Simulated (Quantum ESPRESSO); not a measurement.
# Tuning a hybrid functional on C (Diamond), part 3 of 3

How does the gap of C (Diamond) depend on the share of exact exchange in a hybrid functional?

Quantum ESPRESSO 7.5; DFT PBE, scalar-relativistic, plane waves, PseudoDojo norm-conserving pseudopotentials, table sr-pbe-0.4.1-standard (the session's first sound run).

So far. Step 7 (Hybrid run, α = 0.2): At α = 0.2 the gap is 5.066 eV, +222 meV from α = 0.15.

## (8) Hybrid run, α = 0.25

Level of this step: DFT HSE-type hybrid, scalar-relativistic, plane waves, PseudoDojo norm-conserving pseudopotentials, table sr-pbe-0.4.1-standard (Quantum ESPRESSO).

The geometry of step 7 again, with the exact exchange changed.

Input file scf.in:

```
 &control
    calculation='scf',
    prefix='x',
    outdir='./tmp',
    pseudo_dir='./pseudo',
    tprnfor=.false.,
    tstress=.false.,
 /
 &system
    ibrav=0,
    nat=2,
    ntyp=1,
    ecutwfc=82.0,
    input_dft='hse',
    occupations='fixed',
    nbnd=6,
    nqx1=4,
    nqx2=4,
    nqx3=4,
    ecutfock=123,
    exx_fraction=0.25,
 /
 &electrons
    conv_thr=1.0d-08,
    mixing_beta=0.7,
    electron_maxstep=100,
 /
ATOMIC_SPECIES
 C      12.0110  C.upf
CELL_PARAMETERS angstrom
     0.000000000    1.783370000    1.783370000
     1.783370000    0.000000000    1.783370000
     1.783370000    1.783370000    0.000000000
ATOMIC_POSITIONS crystal
 C      0.500000000   0.500000000   0.500000000
 C      0.750000000   0.750000000   0.750000000
K_POINTS automatic
 8 8 8 0 0 0
```

On the command line:

```console
$ OMP_NUM_THREADS=1 mpirun -n 8 pw.x -nk 8 -in scf.in > scf.out
```

The log of the run:

```text
[banner, memory and clock lines left out]
Program PWSCF v.7.5

     IMPORTANT: XC functional enforced from input :
     Exchange-correlation= HSE
                           (   1   4  12   4   0   0   0)
     EXX-fraction              =        0.25
     Any further DFT definition will be discarded
     Please, verify this is what you really want

     EXX fraction changed:   0.25
     Message from routine setup :
     BEWARE: nonlinear core correction is not consistent with hybrid XC
[...]
estimated scf accuracy    <          1.6E-10 Ry

     convergence has been achieved in   1 iterations

     Using ACE for calculation of exact exchange
     ACE projected onto     6 (nbndproj) and applied to     6 (nbnd) bands

!!   total energy              =     -23.73674920 Ry
     Harris-Foulkes estimate   =     -23.73674920 Ry
     est. exchange err (dexx)  =          9.8E-09 Ry
     - averaged Fock potential =       2.72945856 Ry
     + Fock energy (ACE)       =      -1.36473194 Ry

     EXX self-consistency reached

     XML data file, charge density, pseudopotentials, collected wavefunctions
```

Wall time 8.4 s (8 MPI ranks of Arm Neoverse V1, shared host); peak memory 0.42 GiB.

At α = 0.25 the gap is 5.290 eV, +224 meV from α = 0.2.

## (9) Hybrid run, α = 0.3

The geometry of step 8 again, with the exact exchange changed.

Changes to scf.in since step 8:

```diff
@@ -20,3 +20,3 @@
     ecutfock=123,
-    exx_fraction=0.25,
+    exx_fraction=0.3,
  /
```

The log of the run:

```text
[banner, memory and clock lines left out]
Program PWSCF v.7.5

     IMPORTANT: XC functional enforced from input :
     Exchange-correlation= HSE
                           (   1   4  12   4   0   0   0)
     EXX-fraction              =        0.25
     Any further DFT definition will be discarded
     Please, verify this is what you really want

     EXX fraction changed:   0.30
     Message from routine setup :
     BEWARE: nonlinear core correction is not consistent with hybrid XC
[...]
estimated scf accuracy    <          3.8E-12 Ry

     convergence has been achieved in   1 iterations

     Using ACE for calculation of exact exchange
     ACE projected onto     6 (nbndproj) and applied to     6 (nbnd) bands

!!   total energy              =     -23.66976744 Ry
     Harris-Foulkes estimate   =     -23.66976744 Ry
     est. exchange err (dexx)  =          4.2E-09 Ry
     - averaged Fock potential =       3.27611342 Ry
     + Fock energy (ACE)       =      -1.63805718 Ry

     EXX self-consistency reached

     XML data file, charge density, pseudopotentials, collected wavefunctions
```

It took 9.8 s on 8 MPI ranks; peak memory 0.42 GiB; 78 s of CPU time.

At α = 0.3 the gap is 5.515 eV, +225 meV from α = 0.25.

## (10) Hybrid run, α = 0.35

The geometry of step 9 again, with the exact exchange changed.

Changes to scf.in since step 9:

```diff
@@ -20,3 +20,3 @@
     ecutfock=123,
-    exx_fraction=0.3,
+    exx_fraction=0.35,
  /
```

The log of the run:

```text
[banner, memory and clock lines left out]
Program PWSCF v.7.5

     IMPORTANT: XC functional enforced from input :
     Exchange-correlation= HSE
                           (   1   4  12   4   0   0   0)
     EXX-fraction              =        0.25
     Any further DFT definition will be discarded
     Please, verify this is what you really want

     EXX fraction changed:   0.35
     Message from routine setup :
     BEWARE: nonlinear core correction is not consistent with hybrid XC
[...]
estimated scf accuracy    <          1.2E-11 Ry

     convergence has been achieved in   1 iterations

     Using ACE for calculation of exact exchange
     ACE projected onto     6 (nbndproj) and applied to     6 (nbnd) bands

!!   total energy              =     -23.60304493 Ry
     Harris-Foulkes estimate   =     -23.60304493 Ry
     est. exchange err (dexx)  =          8.3E-09 Ry
     - averaged Fock potential =       3.82300775 Ry
     + Fock energy (ACE)       =      -1.91150507 Ry

     EXX self-consistency reached

     XML data file, charge density, pseudopotentials, collected wavefunctions
```

Elapsed: 9.7 s, on 8 MPI ranks; peak memory 0.42 GiB; 77 s of CPU time.

At α = 0.35 the gap is 5.742 eV, +227 meV from α = 0.3.

## (11) Hybrid run, α = 0.4

Against step 10, at the same geometry, the exact exchange changes.

Changes to scf.in since step 10:

```diff
@@ -20,3 +20,3 @@
     ecutfock=123,
-    exx_fraction=0.35,
+    exx_fraction=0.4,
  /
```

The log of the run:

```text
[banner, memory and clock lines left out]
Program PWSCF v.7.5

     IMPORTANT: XC functional enforced from input :
     Exchange-correlation= HSE
                           (   1   4  12   4   0   0   0)
     EXX-fraction              =        0.25
     Any further DFT definition will be discarded
     Please, verify this is what you really want

     EXX fraction changed:   0.40
     Message from routine setup :
     BEWARE: nonlinear core correction is not consistent with hybrid XC
[...]
estimated scf accuracy    <          2.6E-12 Ry

     convergence has been achieved in   1 iterations

     Using ACE for calculation of exact exchange
     ACE projected onto     6 (nbndproj) and applied to     6 (nbnd) bands

!!   total energy              =     -23.53657782 Ry
     Harris-Foulkes estimate   =     -23.53657782 Ry
     est. exchange err (dexx)  =          4.1E-09 Ry
     - averaged Fock potential =       4.37015066 Ry
     + Fock energy (ACE)       =      -2.18507595 Ry

     EXX self-consistency reached

     XML data file, charge density, pseudopotentials, collected wavefunctions
```

The job ended after 11 s (8 MPI ranks; peak memory 0.42 GiB).

At α = 0.4 the gap is 5.970 eV, +229 meV from α = 0.35.

## (12) Hybrid run, α = 0.45

Against step 11, at the same geometry, the exact exchange changes.

Changes to scf.in since step 11:

```diff
@@ -20,3 +20,3 @@
     ecutfock=123,
-    exx_fraction=0.4,
+    exx_fraction=0.45,
  /
```

The log of the run:

```text
[banner, memory and clock lines left out]
Program PWSCF v.7.5

     IMPORTANT: XC functional enforced from input :
     Exchange-correlation= HSE
                           (   1   4  12   4   0   0   0)
     EXX-fraction              =        0.25
     Any further DFT definition will be discarded
     Please, verify this is what you really want

     EXX fraction changed:   0.45
     Message from routine setup :
     BEWARE: nonlinear core correction is not consistent with hybrid XC
[...]
estimated scf accuracy    <          6.2E-12 Ry

     convergence has been achieved in   1 iterations

     Using ACE for calculation of exact exchange
     ACE projected onto     6 (nbndproj) and applied to     6 (nbnd) bands

!!   total energy              =     -23.47036239 Ry
     Harris-Foulkes estimate   =     -23.47036239 Ry
     est. exchange err (dexx)  =          6.7E-09 Ry
     - averaged Fock potential =       4.91753262 Ry
     + Fock energy (ACE)       =      -2.45876742 Ry

     EXX self-consistency reached

     XML data file, charge density, pseudopotentials, collected wavefunctions
```

Elapsed: 11 s, on 8 MPI ranks; peak memory 0.42 GiB.

At α = 0.45 the gap is 6.200 eV, +230 meV from α = 0.4.

## (13) What came out

- α = 0.01: gap 4.232 eV
- α = 0.05: gap 4.406 eV
- α = 0.1: gap 4.624 eV
- α = 0.15: gap 4.844 eV
- α = 0.2: gap 5.066 eV
- α = 0.25: gap 5.290 eV
- α = 0.3: gap 5.515 eV
- α = 0.35: gap 5.742 eV
- α = 0.4: gap 5.970 eV
- α = 0.45: gap 6.200 eV

In words: The gap grows almost linearly with the share α of exact exchange: E_g = 4.18 eV + 4.47 eV · α, with a largest miss of 10 meV. The exchange is screened beyond 1/ω with ω = 0.106 per bohr, so only its short-range part is mixed in. The gap is read on the 8×8×8 mesh, with exchange summed on 4×4×4 points; an extremum off the mesh would lower it, and a coarse exchange sum shifts gap and slope. Total energies of these runs are not comparable with the semilocal one. The pseudopotentials and their core corrections were made with PBE.

[Launcher and loader lines and one remark on files are left out of these logs.]

[Logs are printed without paths, hosts, clocks, repeated set-up lines and the standing remarks that a program may print on its own settings, such as how far it seeks lower states.]

[Hosts, paths, dates, database ids (printed as entryN), source tags and the programs' standing remarks are cut or masked in the printed files.]
